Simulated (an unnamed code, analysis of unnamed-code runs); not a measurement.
# Core levels around Na_Mg in MgO (Fm-3m)

Aim: core-level binding energies of the atoms next to Na_Mg in MgO (Fm-3m), against far atoms. Model: a cell of 54 host atoms with 1 Mg taken out and 1 Na put in, relaxed beforehand.

Program: the unnamed code. Level of theory: plane-wave PAW DFT, PBEsol; single point of a charged defect supercell with a full core hole on one atom; PAW set soft_1. Results are calculated unless marked as measured.

### Step 1. Starting point

The cell holds 54 atoms: 26 Mg, 27 O and 1 Na. Cell: a = 8.941 Å, b = 8.941 Å, c = 8.941 Å, α = 60.0°, β = 60.0°, γ = 60.0°. It derives from MgO (space group Fm-3m). Nearest the centre at fractional (0.667, 0.667, 0.333): Na51 at 0.00 Å, O32 at 2.21 Å, O50 at 2.21 Å, O44 at 2.21 Å, O34 at 2.21 Å, O28 at 2.22 Å, O46 at 2.22 Å, Mg37 at 2.95 Å. The cell carries charge −1.

The cell's shortest repeat is 8.9 Å.

### Step 2. A core hole on one atom

The cell is charged (−1), so each hole is a run of its own, at one more unit of charge.

Input file core.qm1.O_a/input.yaml:

```yaml
crystal:
  lattice:
    - [0.0, 6.32229854, 6.32229854]
    - [6.32229854, 0.0, 6.32229854]
    - [6.32229854, 6.32229854, 0.0]
  atoms:
    - { symbol: Mg, position: [0.00019194023, -0.00013526934, 0.00029546803] }
    - { symbol: O, position: [0.16663938323, 0.16631141353, 0.16750791368] }
    - { symbol: Mg, position: [0.00025264306, -7.45984e-05, 0.33300854014] }
    - { symbol: O, position: [0.16664327454, 0.16631110603, 0.50018721594] }
    - { symbol: Mg, position: [0.00025466189, -7.637942e-05, 0.66746226585] }
    - { symbol: O_a, position: [0.16664006399, 0.16631500147, 0.83384567924] }
    - { symbol: Mg, position: [0.00019357317, 0.33275937113, 0.00029657855] }
    - { symbol: O, position: [0.16718249704, 0.49946410562, 0.16700054076] }
    - { symbol: Mg, position: [-0.00244999654, 0.33540043818, 0.33384998324] }
    - { symbol: O, position: [0.16664193407, 0.49997527716, 0.50018367475] }
    - { symbol: Mg, position: [0.00019359976, 0.33276080688, 0.66739908367] }
    - { symbol: O, position: [0.16664004052, 0.49997378688, 0.83384795278] }
    - { symbol: Mg, position: [-0.00245266332, 0.66630880483, 0.00294180584] }
    - { symbol: O, position: [0.16663967378, 0.83265268376, 0.16750499571] }
    - { symbol: Mg, position: [-0.00245174038, 0.6663116486, 0.3338459712] }
    - { symbol: O, position: [0.16609735017, 0.83316201226, 0.50069311549] }
    - { symbol: Mg, position: [0.00025439843, 0.66546847173, 0.66746252071] }
    - { symbol: O, position: [0.166639795, 0.83265345102, 0.83384747753] }
    - { symbol: Mg, position: [0.33308508305, -0.00013870428, 0.00029688538] }
    - { symbol: O, position: [0.49979109791, 0.16685589132, 0.16700102971] }
    - { symbol: Mg, position: [0.33572969957, -0.00278030277, 0.33385057702] }
    - { symbol: O, position: [0.50030238024, 0.16631055565, 0.50018773251] }
    - { symbol: Mg, position: [0.33308710341, -0.00013844158, 0.66740182772] }
    - { symbol: O, position: [0.50029864879, 0.16631210849, 0.83384969709] }
    - { symbol: Mg, position: [0.3330232856, 0.33269625322, 0.00023864787] }
    - { symbol: O, position: [0.4997920549, 0.49946421363, 0.16700142434] }
    - { symbol: Mg, position: [0.33302539298, 0.33269604793, 0.33469085858] }
    - { symbol: O, position: [0.49158898151, 0.49126341009, 0.50889740005] }
    - { symbol: Mg, position: [0.33308862881, 0.33276075709, 0.66739964448] }
    - { symbol: O, position: [0.4997896151, 0.49946426074, 0.83439315083] }
    - { symbol: Mg, position: [0.33302336398, 0.6671514268, 0.00023626206] }
    - { symbol: O, position: [0.49159078557, 0.84136138893, 0.15879741588] }
    - { symbol: Mg, position: [0.33573070641, 0.66631188933, 0.33384874865] }
    - { symbol: O, position: [0.49159052655, 0.84136064379, 0.5088968544] }
    - { symbol: Mg, position: [0.33572913095, 0.66631034672, 0.66475874311] }
    - { symbol: O, position: [0.50029838585, 0.83265026727, 0.8338483745] }
    - { symbol: Mg, position: [0.66663860135, -0.00278121928, 0.00294245224] }
    - { symbol: O, position: [0.83298131197, 0.16631293342, 0.16750621251] }
    - { symbol: Mg, position: [0.66663957796, -0.00278161184, 0.33384947418] }
    - { symbol: O, position: [0.83348888804, 0.16576845769, 0.5006957838] }
    - { symbol: Mg, position: [0.6657971536, -7.599456e-05, 0.66746486663] }
    - { symbol: O, position: [0.83298062623, 0.16631371864, 0.8338472134] }
    - { symbol: Mg, position: [0.667481131, 0.33269532638, 0.00023762557] }
    - { symbol: O, position: [0.84169141225, 0.49126248633, 0.15879865244] }
    - { symbol: Mg, position: [0.66664018623, 0.33540199831, 0.33384694111] }
    - { symbol: O, position: [0.84168826664, 0.49126244111, 0.50889871465] }
    - { symbol: Mg, position: [0.66663940564, 0.33540118097, 0.6647598777] }
    - { symbol: O, position: [0.83298168503, 0.49997126611, 0.83384874253] }
    - { symbol: Mg, position: [0.66663908724, 0.66631083331, 0.00293995566] }
    - { symbol: O, position: [0.84169090096, 0.84136075351, 0.15879763263] }
    - { symbol: Na, position: [0.66663842441, 0.666309254, 0.33385035203] }
    - { symbol: O, position: [0.83349017579, 0.83315864723, 0.50069469877] }
    - { symbol: Mg, position: [0.66663878487, 0.66630872144, 0.66475857246] }
    - { symbol: O, position: [0.83348822768, 0.83316076074, 0.83330536111] }
basis:
  ecutwfc: 420
  xc_grid: 2
hamiltonian:
  xc: pbesol
  pseudopotentials:
    kind: paw
    core_hole: { O_a: "1s" }
    paw: { folder: soft_1 }
    xc_functional: pbe
kpoints:
  mp_grid: { grid: [1, 1, 1] }
magnetization:
  spin_polarized: true
  initial_magnetization: 0
  spin_locking: { lock_magnetization: hard }
scf:
  occupations: { method: fermi_dirac, width: 0.01 }
  max_iter: 80
output: {}
```

Run with:

```
$ dft run input.yaml --threads 4 --pin off --max-ram 7536MiB --backend cpu --events-out ev --progress --plain --runs-dir out
```

Numbers of over 12 decimals in the logs are rounded to 6 here.

Log:

```text
[... repeated set-up lines and file paths are left out, and long positions are rounded to six places ...]
Warning: the atoms were moved onto the symmetric positions of the space group found under crystal.symmetry.tolerance 1.0e-5 (fractional; [...]
Engine: dft, aarch64-unknown-linux-gnu
Pseudopotentials: kind: paw
Pseudopotential: Mg, paw, valence charge 10, recommended cutoff 420 eV (normal), soft_1/Mg.paw
Pseudopotential: O, paw, valence charge 6, recommended cutoff 420 eV (normal), soft_1/O.paw
Pseudopotential: O_a, paw, valence charge 7, recommended cutoff 420 eV (normal), soft_1/O.paw, 1s core hole on 1 atom (core spin parallel to the valence's): core energy change +676.483914 eV an atom, in the total energy; [...]
Pseudopotential: Na, paw, valence charge 9, recommended cutoff 420 eV (normal), soft_1/Na.paw
Several datasets of one element share the cell: O, O_a
Functional definition: PBEsol
  exchange = pbesol_x
  correlation = pbesol_c
Crystal: 54 atoms, lattice volume = 505.423 Å³
Basis set: ecut = 420 eV, 9841 PW (Γ), exchange–correlation on 120×120×120 points (8 copies of the dense FFT grid, shifted against one another)
Bands: 270, of which v1, the nominal top of the filled ones, is band 216 counted from 1 (215 counted from 0)
Symmetry: 48 space group operations
Space group: Fm-3m (ITA 225), of the structure as read, at distance tolerance 8.0e-5 Å
k-points: 1
Non-local potential: Mg, projectors of the file, l = 0: 3, l = 1: 2, l = 2: 1
Non-local potential: O, projectors of the file, l = 0: 2, l = 1: 2, l = 2: 1
Non-local potential: O_a, projectors of the file, l = 0: 2, l = 1: 2, l = 2: 1
Non-local potential: Na, projectors of the file, l = 0: 3, l = 1: 2, l = 2: 1
PAW form: soft (Blöchl's): semilocal exchange-correlation on the pseudo side does not see the compensation charge
PAW frozen core: Mg, regenerated for the run's functional, and the local potential with it (the file was generated under x = pbe(κ = 0.804, μ = 0.219515), c = pbe(β = 0.066725))
PAW frozen core: O, regenerated for the run's functional, and the local potential with it (the file was generated under x = pbe(κ = 0.804, μ = 0.219515), c = pbe(β = 0.066725))
PAW frozen core: O_a, regenerated for the run's functional, and the local potential with it (the file was generated under x = pbe(κ = 0.804, μ = 0.219515), c = pbe(β = 0.066725))
PAW frozen core: Na, regenerated for the run's functional, and the local potential with it (the file was generated under x = pbe(κ = 0.804, μ = 0.219515), c = pbe(β = 0.066725))
PAW one-centre angular grid: Mg, 110 points (default); XC on 64 Gauss nodes
PAW one-centre angular grid: O, 110 points (default); XC on 64 Gauss nodes
PAW one-centre angular grid: O_a, 110 points (default); XC on its mesh's 2293 points in the sphere
PAW one-centre angular grid: Na, 110 points (default); XC on 64 Gauss nodes
Initial density: superposition of atomic densities (chi_scale 0.1, normalization cell, long waves kept (reshape's long-wave potential 0.11 eV rms))
Initial wavefunctions: pseudopotential atomic-orbital guess
Functional: x = pbesol(κ = 0.804, μ = 0.123457), c = pbesol(β = 0.046)
SCF iter   1: F=—  HF=-65884.236444 eV  |F-HF|=—  |Δ(HF+E_count)|=         —  Δρ=3.99e-2 (↑3.99e-2 ↓3.99e-2)  dr2=2.36e1  dr2_m=7.10e-8  M=0.000 μB ∫|m|=0.000 μB  β_m=0.30  ethr=3.10e-3  ⟨swp⟩=6.0  Hψ=2254  notcnv=0
preconditioner: auto → Resta (q_TF=auto, 2.658 Å⁻¹)  ε∞=3.4  [insulator: Δε(μ)=4.304 eV  Ē_g=15.620 eV  σ=0.010 eV  W_gap=1.00  n_scr=168 (ndim 8)  ℏωp=24.3 eV  f_vac=0.000  D(μ)=0.00/eV (n_scr^D=0)  ε∞_Penn≈3.4]
spin=Collinear: Resta preconditioning applied to the charge; magnetization (m = ρ↑ − ρ↓) channel mixes plain (no charge-response kernel on spin).
SCF iter   2: F=—  HF=-65881.270058 eV  |F-HF|=—  |Δ(HF+E_count)|=    2.97e0  Δρ=2.64e-2 (↑2.55e-2 ↓2.64e-2)  dr2=1.03e1  dr2_m=6.80e-2  M=0.000 μB ∫|m|=0.236 μB  β_m=0.54  ethr=3.10e-3  ⟨swp⟩=2.5  Hψ=863  notcnv=0  defer=78
SCF iter   3: F=—  HF=-65880.463682 eV  |F-HF|=—  |Δ(HF+E_count)|=   8.06e-1  Δρ=7.56e-3 (↑7.53e-3 ↓7.56e-3)  dr2=1.24e0  dr2_m=4.15e-5  M=0.000 μB ∫|m|=0.305 μB  β_m=0.59  ethr=2.38e-3  ⟨swp⟩=3.0  Hψ=1012  notcnv=0  defer=90
SCF iter   4: F=—  HF=-65880.400273 eV  |F-HF|=—  |Δ(HF+E_count)|=   6.34e-2  Δρ=2.52e-3 (↑2.09e-3 ↓2.52e-3)  dr2=8.51e-2  dr2_m=3.05e-3  M=0.000 μB ∫|m|=0.315 μB  β_m=0.70  ethr=2.88e-4  ⟨swp⟩=3.0  Hψ=878  notcnv=0  defer=90
SCF iter   5: F=—  HF=-65880.396212 eV  |F-HF|=—  |Δ(HF+E_count)|=   4.06e-3  Δρ=7.96e-4 (↑7.72e-4 ↓7.96e-4)  dr2=9.55e-3  dr2_m=3.79e-4  M=0.000 μB ∫|m|=0.303 μB  β_m=0.75  ethr=1.97e-5  ⟨swp⟩=3.0  Hψ=1032  notcnv=0  defer=90
SCF iter   6: F=—  HF=-65880.396445 eV  |F-HF|=—  |Δ(HF+E_count)|=   2.33e-4  Δρ=3.98e-4 (↑3.83e-4 ↓3.98e-4)  dr2=2.20e-3  dr2_m=3.89e-5  M=0.000 μB ∫|m|=0.299 μB  β_m=0.72  ethr=2.21e-6  ⟨swp⟩=3.0  Hψ=696  notcnv=0  defer=90
SCF iter   7: F=—  HF=-65880.396216 eV  |F-HF|=—  |Δ(HF+E_count)|=   2.29e-4  Δρ=7.72e-5 (↑7.72e-5 ↓7.47e-5)  dr2=9.27e-5  dr2_m=1.77e-6  M=0.000 μB ∫|m|=0.297 μB  β_m=0.74  ethr=5.10e-7  ⟨swp⟩=2.0  Hψ=684  notcnv=0  defer=90
SCF iter   8: F=—  HF=-65880.395540 eV  |F-HF|=—  |Δ(HF+E_count)|=   6.76e-4  Δρ=2.90e-5 (↑2.88e-5 ↓2.90e-5)  dr2=1.16e-5  dr2_m=5.84e-9  M=0.000 μB ∫|m|=0.297 μB  β_m=0.75  ethr=2.14e-8  ⟨swp⟩=2.0  Hψ=672  notcnv=0  defer=90
SCF iter   9: F=—  HF=-65880.395541 eV  |F-HF|=—  |Δ(HF+E_count)|=   1.25e-6  Δρ=9.75e-6 (↑9.75e-6 ↓9.16e-6)  dr2=1.14e-6  dr2_m=2.66e-8  M=0.000 μB ∫|m|=0.297 μB  β_m=0.76  ethr=2.68e-9  ⟨swp⟩=2.0  Hψ=733  notcnv=0  defer=90
SCF iter  10: F=—  HF=-65880.395541 eV  |F-HF|=—  |Δ(HF+E_count)|=   2.85e-7  Δρ=1.98e-6 (↑1.92e-6 ↓1.98e-6)  dr2=4.62e-8  dr2_m=2.89e-9  M=0.000 μB ∫|m|=0.297 μB  β_m=0.85  ethr=2.31e-11  ⟨swp⟩=2.0  Hψ=1433  notcnv=0
SCF iter  11: F=-65880.395541 eV  HF=-65880.395542 eV  |F-HF|=1.57e-9  |Δ(HF+E_count)|=   2.87e-8  Δρ=7.15e-7 (↑7.15e-7 ↓5.91e-7)  dr2=5.04e-9  dr2_m=1.28e-10  M=0.000 μB ∫|m|=0.297 μB  ethr=1.07e-11  ⟨swp⟩=3.0  Hψ=1175  notcnv=0
SCF 1 converged in 11 iterations: F = -65880.395541 eV  dr2 = 5.04e-9
  greatest PAW one-centre occupation: 1.000 electrons in one spin orbital (limit 2), on the Mg atom at site 18 (counted from 0), in its partial waves of l = 0
SCF converged after 11 iterations
Stability checked in part: among states of this total moment the steps that led to this state did not find it unstable. No probe was made; neither looks for a lower state of another moment (fixed_total_moment; see scf.lower_state_search)
Magnetization: 0.0000 μB (216.0000 up, 216.0000 down)
Absolute magnetization: 0.2974 μB (∫|ρ↑−ρ↓|, with the PAW one-centre terms)
Spin contamination: 0.0077 ħ² per cell (⟨S²⟩ above its minimum at these occupations)
Per-site moments (μB) at R_I (Å): [(-0.00112548, 0.826733), (-0.00189426, 0.867859), (1.3328203332024237e-5, 0.867859), [... 51 left out ...]
Free energy (F): -65880.395541 eV
Harris-Foulkes:  -65880.395542 eV  (|F-HF|=1.57e-9)
Internal energy: -65880.395541 eV  (E = F + TS)
E sigma→0 (E₀):  -65880.395541 eV
Fermi energy:    10.199257 (↑ 10.195809, ↓ 10.232781) eV
--- Per-component energies (eV) ---
  E_band       = -7816.465220
  E_kinetic    = 6636.999048
  E_local      = -45717.334703  (includes V_loc(G=0)·N_el)
  E_nonlocal   = 6796.247013
  E_hartree    = 15153.204801
  E_xc         = -2697.884827
  E_vxc        = -3476.067420  (∫ρ·V_xc dr)
  E_paw        = -12005.355167  (= ΣΔE_a)
  E_vpaw       = -2362.741823  (= ΣTr[D̂ρ^β])
  E_aug_tail   = 0.020224  (compensation charges beyond the density's cutoff)
  E_ewald      = -34725.278445
  E_core_change = 678.986514  (= ΣΔE_core)
  E_smearing   = -0.000000  (= −TS)
  E_closure    = 0.000000  (closes the sum)
  Σ components = -65880.395541   (vs F -65880.395541, Δ=0.00e0)
```

Wall time 8.3 s (4 threads of Arm Neoverse V1, shared host); peak memory 1 GiB.

### Step 3. The other atoms

The same input with the label on another atom. Differences of total energies between atoms of one element are shifts of the binding energy; the hole's own image term cancels, but its interaction with the images of the charged defect depends on where it sits, and is left in.

```
atom  shell  distance (Å)  shift from the farthest atom (eV)   time
Mg37     1s          2.96                              -0.10  7.6 s
Mg19     1s          4.21                              -0.28  7.4 s
 Mg3     1s          5.16                              +0.00  7.3 s
 O32     1s          2.21                              -0.53  8.3 s
 O54     1s          3.65                              -0.10  8.1 s
  O6     1s          6.32                              +0.00  8.3 s
```

### Step 4. Summary of results

- shift of O 1s on O32, 2.2 Å from the centre: -0.53 eV
- shift of Mg 1s on Mg19, 4.2 Å from the centre: -0.28 eV
- shift of Mg 1s on Mg37, 3.0 Å from the centre: -0.10 eV
- shift of O 1s on O54, 3.6 Å from the centre: -0.10 eV

What this shows: The largest shift is -0.53 eV, on O32: a lower binding energy, as for an atom that has gained charge or whose hole is screened by the defect's electrons. Total-energy differences hold the final-state screening. The far atom is only some ångströms off, so it stands for the bulk roughly; holes see their images. What this leaves open: sampling at the zone centre alone can move energies of charged and open-shell states by tenths of an eV or more in cells of this size; the images are only 8.9 Å apart; PBEsol makes the gap too small and tends to spread out bound carriers.

[Logs are printed without paths, hosts, clocks, repeated set-up lines and the standing remarks that a program may print on its own settings, such as how far it seeks lower states.]

[Hosts, paths, dates, database ids (printed as entryN), source tags and the programs' standing remarks are cut or masked in the printed files.]

[For some hosts the program warned that the k-mesh of the response run may be too coarse for force constants and the static dielectric constant; such warnings are not shown here.]
